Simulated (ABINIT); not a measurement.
# A GW chain in ABINIT: YOF (P4/nmm), part 2 of 3

Wanted: ground state, empty states, screening and self-energy for YOF (P4/nmm).

ABINIT 10.8.3; LDA and many-body steps on it, plane waves. Known limits of the many-body steps: not at the basis limit; no spin-orbit coupling; coarse k mesh.

So far. Step 2 (Ground state): The gap is indirect, with the least direct gap 0.22 eV higher.

**3. Bands along the symmetry lines**

Level of this step: DFT, LDA, plane waves, norm-conserving pseudopotentials (ABINIT).

The cheap functional maps the bands first; the places of the edges decide which points the dearer methods must see.

run.abi

```
acell 3*1.0 Angstrom
rprim 
  3.832268950000 0.000000000000 0.000000000000
  0.000000000000 3.832268950000 0.000000000000
  0.000000000000 0.000000000000 5.446658780000
ntypat 3
znucl 39 8 9
natom 6
typat 1 1 2 2 3 3
xred 
  0.500000000000 0.000000000000 0.711475520000
  0.000000000000 0.500000000000 0.288524480000
  0.000000000000 0.000000000000 0.500000000000
  0.500000000000 0.500000000000 0.500000000000
  0.500000000000 0.500000000000 0.000000000000
  0.000000000000 0.000000000000 0.000000000000
pp_dirpath "pseudos"
pseudos "Y.upf, O.upf, F.upf"
ecut 36
iscf -2
irdden 1
kptopt 0
nkpt 75
kpt 
  0.00000000 0.00000000 0.00000000
  0.00000000 0.06250000 0.00000000
  0.00000000 0.12500000 0.00000000
  0.00000000 0.18750000 0.00000000
  0.00000000 0.25000000 0.00000000
  0.00000000 0.31250000 0.00000000
  0.00000000 0.37500000 0.00000000
  0.00000000 0.43750000 0.00000000
  0.00000000 0.50000000 0.00000000
  0.06250000 0.50000000 0.00000000
  0.12500000 0.50000000 0.00000000
  0.18750000 0.50000000 0.00000000
  0.25000000 0.50000000 0.00000000
  0.31250000 0.50000000 0.00000000
  0.37500000 0.50000000 0.00000000
  0.43750000 0.50000000 0.00000000
  0.50000000 0.50000000 0.00000000
  0.43750000 0.43750000 0.00000000
  0.37500000 0.37500000 0.00000000
  0.31250000 0.31250000 0.00000000
  0.25000000 0.25000000 0.00000000
  0.18750000 0.18750000 0.00000000
  0.12500000 0.12500000 0.00000000
  0.06250000 0.06250000 0.00000000
  0.00000000 0.00000000 0.00000000
  0.00000000 0.00000000 0.06250000
  0.00000000 0.00000000 0.12500000
  0.00000000 0.00000000 0.18750000
  0.00000000 0.00000000 0.25000000
  0.00000000 0.00000000 0.31250000
  0.00000000 0.00000000 0.37500000
  0.00000000 0.00000000 0.43750000
  0.00000000 0.00000000 0.50000000
  0.00000000 0.06250000 0.50000000
  0.00000000 0.12500000 0.50000000
  0.00000000 0.18750000 0.50000000
  0.00000000 0.25000000 0.50000000
  0.00000000 0.31250000 0.50000000
  0.00000000 0.37500000 0.50000000
  0.00000000 0.43750000 0.50000000
  0.00000000 0.50000000 0.50000000
  0.06250000 0.50000000 0.50000000
  0.12500000 0.50000000 0.50000000
  0.18750000 0.50000000 0.50000000
  0.25000000 0.50000000 0.50000000
  0.31250000 0.50000000 0.50000000
  0.37500000 0.50000000 0.50000000
  0.43750000 0.50000000 0.50000000
  0.50000000 0.50000000 0.50000000
  0.43750000 0.43750000 0.50000000
  0.37500000 0.37500000 0.50000000
  0.31250000 0.31250000 0.50000000
  0.25000000 0.25000000 0.50000000
  0.18750000 0.18750000 0.50000000
  0.12500000 0.12500000 0.50000000
  0.06250000 0.06250000 0.50000000
  0.00000000 0.00000000 0.50000000
  0.00000000 0.50000000 0.00000000
  0.00000000 0.50000000 0.06250000
  0.00000000 0.50000000 0.12500000
  0.00000000 0.50000000 0.18750000
  0.00000000 0.50000000 0.25000000
  0.00000000 0.50000000 0.31250000
  0.00000000 0.50000000 0.37500000
  0.00000000 0.50000000 0.43750000
  0.00000000 0.50000000 0.50000000
  0.50000000 0.50000000 0.00000000
  0.50000000 0.50000000 0.06250000
  0.50000000 0.50000000 0.12500000
  0.50000000 0.50000000 0.18750000
  0.50000000 0.50000000 0.25000000
  0.50000000 0.50000000 0.31250000
  0.50000000 0.50000000 0.37500000
  0.50000000 0.50000000 0.43750000
  0.50000000 0.50000000 0.50000000
istwfk *1
nband 31
nbdbuf 2
tolwfr 1e-08
nstep 40
prtwf 0
prtvol 0
indata_prefix "in"
outdata_prefix "out"
tmpdata_prefix "tmp"
```

On the command line:

```
$ OMP_NUM_THREADS=1 mpirun -n 4 abinit run.abi > log
```

Numbers of over 12 decimals in the logs are rounded to 6 here.

Output:

```text
.Version 10.8.3 of ABINIT. v10.8.2 released Aug 2026.

 Symmetries : space group P4/n m m (#129); Bravais tP (primitive tetrag.)
[... echo of the input left out ...]
== DATASET  1 ==================================================================
-   mpi_nproc: 4, omp_nthreads: 1 (-1 if OMP is not activated)

--- !DatasetInfo
iteration_state: {dtset: 1, }
dimensions: {natom: 6, nkpt: 75, mband: 31, nsppol: 1, nspinor: 1, nspden: 1, mpw: 5612, }
cutoff_energies: {ecut:  36.0, pawecutdg:  -1.0, }
electrons: {nelect:   4.80000000E+01, charge:   0.00000000E+00, occopt:   1.00000000E+00, tsmear:   1.00000000E-02, }

 Real(R)+Recip(G) space primitive vectors, cartesian coordinates (Bohr,Bohr^-1):
 R(1)=  7.2419388  0.0000000  0.0000000  G(1)=  0.1380846  0.0000000  0.0000000
 R(2)=  0.0000000  7.2419388  0.0000000  G(2)=  0.0000000  0.1380846  0.0000000
 R(3)=  0.0000000  0.0000000 10.2926934  G(3)=  0.0000000  0.0000000  0.0971563
 Unit cell volume ucvol=  5.3980727E+02 bohr^3
 Angles (23,13,12)=  9.00000000E+01  9.00000000E+01  9.00000000E+01 degrees

 getcut: wavevector=  0.0000  0.0000  0.0000  ngfft=  40  40  60
         ecut(hartree)=     36.000   => boxcut(ratio)=   2.04498

--- Pseudopotential description ------------------------------------------------
- Y Generated using ONCVPSP code by D. R. Hamann
- 39.00000  11.00000  180309                  znucl, zion, pspdat
12 -1012 2 -1 1724                            pspcod,pspxc,lmax,lloc,mmax
     nproj     2     2     2
  pspatm : epsatm=   18.49213021
         --- l  ekb(1:nproj) -->
             0   10.120424    0.869710
             1    5.584292    0.424948
             2    1.196176    0.310479
 pspatm: atomic psp has been read  and splines computed

- O Generated using ONCVPSP code by D. R. Hamann
-  8.00000   6.00000  201201                  znucl, zion, pspdat
12 -1012 2 -1 926                             pspcod,pspxc,lmax,lloc,mmax
     nproj     2     2     1
  pspatm : epsatm=    6.27558587
         --- l  ekb(1:nproj) -->
[...]
2   -1.033686
 pspatm: atomic psp has been read  and splines computed

- F Generated using ONCVPSP code by D. R. Hamann
-  9.00000   7.00000  201202                  znucl, zion, pspdat
12 -1012 2 -1 824                             pspcod,pspxc,lmax,lloc,mmax
     nproj     2     2     1
  pspatm : epsatm=    4.94580260
         --- l  ekb(1:nproj) -->
[...]
2   -2.364936
 pspatm: atomic psp has been read  and splines computed

--------------------------------------------------------------------------------

================================================================================
 prteigrs : about to open file out_EIG
 Non-SCF case, kpt    1 (  0.00000  0.00000  0.00000), residuals and eigenvalues=
  3.72E-09  7.97E-09  5.21E-09  5.54E-09  4.29E-09  2.23E-09  9.83E-09  5.64E-09
[...]
8.4016E-02  8.4016E-02  1.5796E-01  1.5796E-01  1.7382E-01  1.7382E-01
  3.8693E-01  3.8693E-01  4.3375E-01  4.3375E-01  4.4005E-01  4.4005E-01
  4.7526E-01

--- !ResultsGS
iteration_state: {dtset: 1, }
comment   : Summary of ground state results
lattice_vectors:
- [  7.2419388,   0.0000000,   0.0000000, ]
- [  0.0000000,   7.2419388,   0.0000000, ]
- [  0.0000000,   0.0000000,  10.2926934, ]
lattice_lengths: [   7.24194,    7.24194,   10.29269, ]
lattice_angles: [ 90.000,  90.000,  90.000, ] # degrees, (23, 13, 12)
lattice_volume:   5.3980727E+02
convergence: {deltae:  0.000E+00, res2:  0.000E+00, residm:  9.993E-09, diffor:  0.000E+00, }
etotal    :  -1.64432052E+02
entropy   :   0.00000000E+00
fermie    :   1.85536880E-01
cartesian_stress_tensor: null
pressure_GPa: null
xred      :
- [  5.0000E-01,   0.0000E+00,   7.1148E-01,  Y]
- [  0.0000E+00,   5.0000E-01,   2.8852E-01,  Y]
- [  0.0000E+00,   0.0000E+00,   5.0000E-01,  O]
- [  5.0000E-01,   5.0000E-01,   5.0000E-01,  O]
- [  5.0000E-01,   5.0000E-01,   0.0000E+00,  F]
- [  0.0000E+00,   0.0000E+00,   0.0000E+00,  F]
cartesian_forces: null
force_length_stats: {min: null, max: null, mean: null, }

 Integrated electronic density in atomic spheres:
 ------------------------------------------------
 Atom  Sphere_radius  Integrated_density
[...]
================================================================================

 ----iterations are completed or convergence reached----

 Mean square residual over all n,k,spin=   52.518E-10; max=  99.933E-10
 reduced coordinates (array xred) for    6 atoms
[...]
0.500000000000      0.500000000000      0.000000000000
       0.000000000000      0.000000000000      0.000000000000

 cartesian coordinates (angstrom) at end:
    1      1.916134     0.000000     3.875164
    2      0.000000     1.916134     1.571494
    3      0.000000     0.000000     2.723329
    4      1.916134     1.916134     2.723329
    5      1.916134     1.916134     0.000000
    6      0.000000     0.000000     0.000000
 length scales=  1.889726125908  1.889726125908  1.889726125908 bohr
              =  1.000000000000  1.000000000000  1.000000000000 angstroms
 prteigrs : about to open file out_EIG
 Eigenvalues (hartree) for nkpt=  75  k points:
 kpt#   1, nband= 31, wtk=  1.00000, kpt=  0.0000  0.0000  0.0000 (reduced coord)
[...]
kpt#   2, nband= 31, wtk=  1.00000, kpt=  0.0000  0.0625  0.0000 (reduced coord)
[...]
kpt#   3, nband= 31, wtk=  1.00000, kpt=  0.0000  0.1250  0.0000 (reduced coord)
[...]
kpt#  74, nband= 31, wtk=  1.00000, kpt=  0.5000  0.5000  0.4375 (reduced coord)
[...]
0.38618    0.38618    0.43360    0.43360    0.44092    0.44092    0.47586
 kpt#  75, nband= 31, wtk=  1.00000, kpt=  0.5000  0.5000  0.5000 (reduced coord)
[...]
-0.52306   -0.52306   -0.33575   -0.33575    0.00123    0.00123    0.04351    0.04351
   0.07843    0.07843    0.08402    0.08402    0.15796    0.15796    0.17382    0.17382
   0.38693    0.38693    0.43375    0.43375    0.44005    0.44005    0.47526

== END DATASET(S) ==============================================================
================================================================================

 -outvars: echo values of variables after computation  --------
            nband          31
             nkpt          75
          spgroup         129
 [... the other variables as echoed above ...]

 Calculation completed.
```

Wall time 66 s (4 MPI ranks of Arm Neoverse V2, shared host); peak memory 0.47 GiB.

This step gave:

```yaml
gap: 4.823 eV
k_of_the_valence_top: 0.25, 0.25, 0.5
k_of_the_conduction_bottom: 0, 0, 0
least_direct_gap: 5.073 eV
```

The gap is 4.823 eV, −0.033 eV from the run before at this level.

The electronic bands at the labelled points (eV, zero at the top of the highest filled band):

| point | band 21 | band 22 | band 23 | band 24 | band 25 | band 26 | band 27 | band 28 |
| --- | --- | --- | --- | --- | --- | --- | --- | --- |
| Γ | -1.55 | -0.99 | -0.25 | -0.25 | 4.82 | 5.53 | 5.64 | 6.08 |
| halfway | -1.25 | -1.09 | -0.86 | -0.46 | 5.52 | 5.65 | 6.05 | 6.38 |
| X | -1.70 | -1.70 | -0.70 | -0.70 | 5.42 | 5.42 | 6.56 | 6.56 |
| halfway | -1.04 | -1.04 | -0.47 | -0.47 | 5.33 | 5.33 | 6.97 | 6.97 |
| M | -0.60 | -0.60 | -0.32 | -0.32 | 5.03 | 5.03 | 6.63 | 6.63 |
| halfway | -1.61 | -1.10 | -0.98 | -0.04 | 5.47 | 5.72 | 6.50 | 6.66 |
| Γ | -1.55 | -0.99 | -0.25 | -0.25 | 4.82 | 5.53 | 5.64 | 6.08 |
| halfway | -2.07 | -1.45 | -0.19 | -0.19 | 5.23 | 5.60 | 5.76 | 6.42 |
| Z | -2.22 | -2.01 | -0.13 | -0.13 | 5.54 | 5.91 | 6.04 | 6.90 |
| halfway | -2.09 | -1.89 | -0.70 | -0.37 | 5.92 | 6.22 | 6.29 | 6.58 |
| R | -1.58 | -1.58 | -1.02 | -1.02 | 6.27 | 6.27 | 6.44 | 6.44 |
| halfway | -1.33 | -1.33 | -0.51 | -0.51 | 5.52 | 5.52 | 6.71 | 6.71 |
| A | -0.78 | -0.78 | -0.35 | -0.35 | 5.45 | 5.45 | 6.72 | 6.72 |
| halfway | -1.66 | -1.62 | -1.44 | 0.00 | 5.39 | 6.04 | 6.24 | 6.79 |
| Z | -2.22 | -2.01 | -0.13 | -0.13 | 5.54 | 5.91 | 6.04 | 6.90 |
| jump to X | -1.70 | -1.70 | -0.70 | -0.70 | 5.42 | 5.42 | 6.56 | 6.56 |
| halfway | -1.68 | -1.68 | -0.86 | -0.86 | 5.74 | 5.74 | 6.50 | 6.50 |
| R | -1.58 | -1.58 | -1.02 | -1.02 | 6.27 | 6.27 | 6.44 | 6.44 |
| jump to M | -0.60 | -0.60 | -0.32 | -0.32 | 5.03 | 5.03 | 6.63 | 6.63 |
| halfway | -0.69 | -0.69 | -0.34 | -0.34 | 5.21 | 5.21 | 6.67 | 6.67 |
| A | -0.78 | -0.78 | -0.35 | -0.35 | 5.45 | 5.45 | 6.72 | 6.72 |

**4. Empty states on the mesh, 4×4×2 mesh, 106 bands**

The sums over transitions need many empty states on a uniform mesh; this step solves for them.

run.abi

```
acell 3*1.0 Angstrom
rprim 
  3.832268950000 0.000000000000 0.000000000000
  0.000000000000 3.832268950000 0.000000000000
  0.000000000000 0.000000000000 5.446658780000
ntypat 3
znucl 39 8 9
natom 6
typat 1 1 2 2 3 3
xred 
  0.500000000000 0.000000000000 0.711475520000
  0.000000000000 0.500000000000 0.288524480000
  0.000000000000 0.000000000000 0.500000000000
  0.500000000000 0.500000000000 0.500000000000
  0.500000000000 0.500000000000 0.000000000000
  0.000000000000 0.000000000000 0.000000000000
pp_dirpath "pseudos"
pseudos "Y.upf, O.upf, F.upf"
ecut 36
ngkpt 4 4 2
nshiftk 1
shiftk 0 0 0
kptopt 1
chksymbreak 0
iscf -2
irdden 1
istwfk *1
nband 106
nbdbuf 8
tolwfr 1e-09
nstep 60
prtvol 0
indata_prefix "in"
outdata_prefix "out"
tmpdata_prefix "tmp"
```

Output:

```text
.Version 10.8.3 of ABINIT. v10.8.2 released Aug 2026.

 Symmetries : space group P4/n m m (#129); Bravais tP (primitive tetrag.)
[... echo of the input left out ...]
== DATASET  1 ==================================================================
-   mpi_nproc: 4, omp_nthreads: 1 (-1 if OMP is not activated)

--- !DatasetInfo
iteration_state: {dtset: 1, }
dimensions: {natom: 6, nkpt: 12, mband: 106, nsppol: 1, nspinor: 1, nspden: 1, mpw: 5612, }
cutoff_energies: {ecut:  36.0, pawecutdg:  -1.0, }
electrons: {nelect:   4.80000000E+01, charge:   0.00000000E+00, occopt:   1.00000000E+00, tsmear:   1.00000000E-02, }

 Real(R)+Recip(G) space primitive vectors, cartesian coordinates (Bohr,Bohr^-1):
 R(1)=  7.2419388  0.0000000  0.0000000  G(1)=  0.1380846  0.0000000  0.0000000
 R(2)=  0.0000000  7.2419388  0.0000000  G(2)=  0.0000000  0.1380846  0.0000000
 R(3)=  0.0000000  0.0000000 10.2926934  G(3)=  0.0000000  0.0000000  0.0971563
 Unit cell volume ucvol=  5.3980727E+02 bohr^3
 Angles (23,13,12)=  9.00000000E+01  9.00000000E+01  9.00000000E+01 degrees

 getcut: wavevector=  0.0000  0.0000  0.0000  ngfft=  40  40  60
         ecut(hartree)=     36.000   => boxcut(ratio)=   2.04498

--- Pseudopotential description ------------------------------------------------
- Y Generated using ONCVPSP code by D. R. Hamann
- 39.00000  11.00000  180309                  znucl, zion, pspdat
12 -1012 2 -1 1724                            pspcod,pspxc,lmax,lloc,mmax
     nproj     2     2     2
  pspatm : epsatm=   18.49213021
         --- l  ekb(1:nproj) -->
             0   10.120424    0.869710
             1    5.584292    0.424948
             2    1.196176    0.310479
 pspatm: atomic psp has been read  and splines computed

- O Generated using ONCVPSP code by D. R. Hamann
-  8.00000   6.00000  201201                  znucl, zion, pspdat
12 -1012 2 -1 926                             pspcod,pspxc,lmax,lloc,mmax
     nproj     2     2     1
  pspatm : epsatm=    6.27558587
         --- l  ekb(1:nproj) -->
[...]
2   -1.033686
 pspatm: atomic psp has been read  and splines computed

- F Generated using ONCVPSP code by D. R. Hamann
-  9.00000   7.00000  201202                  znucl, zion, pspdat
12 -1012 2 -1 824                             pspcod,pspxc,lmax,lloc,mmax
     nproj     2     2     1
  pspatm : epsatm=    4.94580260
         --- l  ekb(1:nproj) -->
[...]
2   -2.364936
 pspatm: atomic psp has been read  and splines computed

--------------------------------------------------------------------------------

================================================================================
 prteigrs : about to open file out_EIG
 Non-SCF case, kpt    1 (  0.00000  0.00000  0.00000), residuals and eigenvalues=
  3.05E-10  2.60E-10  1.00E-10  1.02E-10  1.88E-10  1.65E-10  4.48E-10  2.32E-10
  1.84E-10  2.70E-10  1.49E-10  2.31E-10  1.83E-10  1.74E-10  2.83E-10  3.34E-10
  1.73E-10  1.66E-10  1.88E-10  2.44E-10  2.10E-10  2.41E-10  1.93E-10  2.66E-10
[...]
1.11E-05  4.20E-05
 -1.2731E+00 -1.2699E+00 -6.4094E-01 -6.0299E-01 -5.5012E-01 -5.4310E-01
 -5.4310E-01 -5.3561E-01 -5.3384E-01 -5.3384E-01 -3.6601E-01 -3.5683E-01
  3.7231E-04  9.4944E-03  9.4944E-03  2.0351E-02  7.7363E-02  7.7363E-02
[...]
1.8390E+00  1.8390E+00  1.8854E+00  1.9034E+00  1.9034E+00  1.9140E+00
  1.9140E+00  1.9211E+00  1.9247E+00  1.9408E+00  1.9558E+00  1.9558E+00
  1.9586E+00  1.9586E+00  1.9825E+00  2.0161E+00
 prteigrs : prtvol=0 or 1, do not print more k-points.

--- !ResultsGS
iteration_state: {dtset: 1, }
comment   : Summary of ground state results
lattice_vectors:
- [  7.2419388,   0.0000000,   0.0000000, ]
- [  0.0000000,   7.2419388,   0.0000000, ]
- [  0.0000000,   0.0000000,  10.2926934, ]
lattice_lengths: [   7.24194,    7.24194,   10.29269, ]
lattice_angles: [ 90.000,  90.000,  90.000, ] # degrees, (23, 13, 12)
lattice_volume:   5.3980727E+02
convergence: {deltae:  0.000E+00, res2:  0.000E+00, residm:  9.973E-10, diffor:  0.000E+00, }
etotal    :  -1.64432052E+02
entropy   :   0.00000000E+00
fermie    :   1.85536880E-01
cartesian_stress_tensor: null
pressure_GPa: null
xred      :
- [  5.0000E-01,   0.0000E+00,   7.1148E-01,  Y]
- [  0.0000E+00,   5.0000E-01,   2.8852E-01,  Y]
- [  0.0000E+00,   0.0000E+00,   5.0000E-01,  O]
- [  5.0000E-01,   5.0000E-01,   5.0000E-01,  O]
- [  5.0000E-01,   5.0000E-01,   0.0000E+00,  F]
- [  0.0000E+00,   0.0000E+00,   0.0000E+00,  F]
cartesian_forces: null
force_length_stats: {min: null, max: null, mean: null, }

 Integrated electronic density in atomic spheres:
 ------------------------------------------------
 Atom  Sphere_radius  Integrated_density
[...]
================================================================================

 ----iterations are completed or convergence reached----

 Mean square residual over all n,k,spin=   35.983E-11; max=  99.729E-11
 reduced coordinates (array xred) for    6 atoms
[...]
0.500000000000      0.500000000000      0.000000000000
       0.000000000000      0.000000000000      0.000000000000

 cartesian coordinates (angstrom) at end:
    1      1.916134     0.000000     3.875164
    2      0.000000     1.916134     1.571494
    3      0.000000     0.000000     2.723329
    4      1.916134     1.916134     2.723329
    5      1.916134     1.916134     0.000000
    6      0.000000     0.000000     0.000000
 length scales=  1.889726125908  1.889726125908  1.889726125908 bohr
              =  1.000000000000  1.000000000000  1.000000000000 angstroms
 prteigrs : about to open file out_EIG
 Eigenvalues (hartree) for nkpt=  12  k points:
 kpt#   1, nband=106, wtk=  0.03125, kpt=  0.0000  0.0000  0.0000 (reduced coord)
[...]
1.79424    1.82936    1.83896    1.83896    1.88543    1.90345    1.90345    1.91399
   1.91399    1.92110    1.92468    1.94083    1.95584    1.95584    1.95860    1.95860
   1.98251    2.01609
 prteigrs : prtvol=0 or 1, do not print more k-points.

== END DATASET(S) ==============================================================
================================================================================

 -outvars: echo values of variables after computation  --------
            nband         106
             nkpt          12
          spgroup         129
 [... the other variables as echoed above ...]

 Calculation completed.
```

Elapsed: 44 s, on 4 MPI ranks; peak memory 0.4 GiB; 2.9 min of CPU time.

Numbers from this step:

* gap: 4.823 eV
* k of the valence top: 0.25, 0.25, 0.5
* k of the conduction bottom: 0, 0, 0
* least direct gap: 5.073 eV
* k points computed: 12
* lowest point of the top converged band, above the valence top: 47.07 eV

On this mesh the gap is 4.823 eV.

[end of part 2 of 3]

[Paths, hosts, dates, memory and timing lines, banners, echoed tables and standing remarks are left out of the program output.]

[Logs are printed without paths, hosts, clocks, repeated set-up lines and the standing remarks that a program may print on its own settings, such as how far it seeks lower states.]

[Runs of the session that timed out or met a known fault of the program may be left out.]

[Hosts, paths, dates, database ids (printed as entryN), source tags and the programs' standing remarks are cut or masked in the printed files.]

[G0W0 gaps are taken among the corrected bands and points alone; a level outside them can change the order at an edge.]

[Where the unnamed code stands beside ABINIT at settings called matched, ABINIT's density can come from a denser mesh and the files from another edition; pairs whose starting gaps differed by over 0.03 eV were left out, so agreement reads better than it is.]
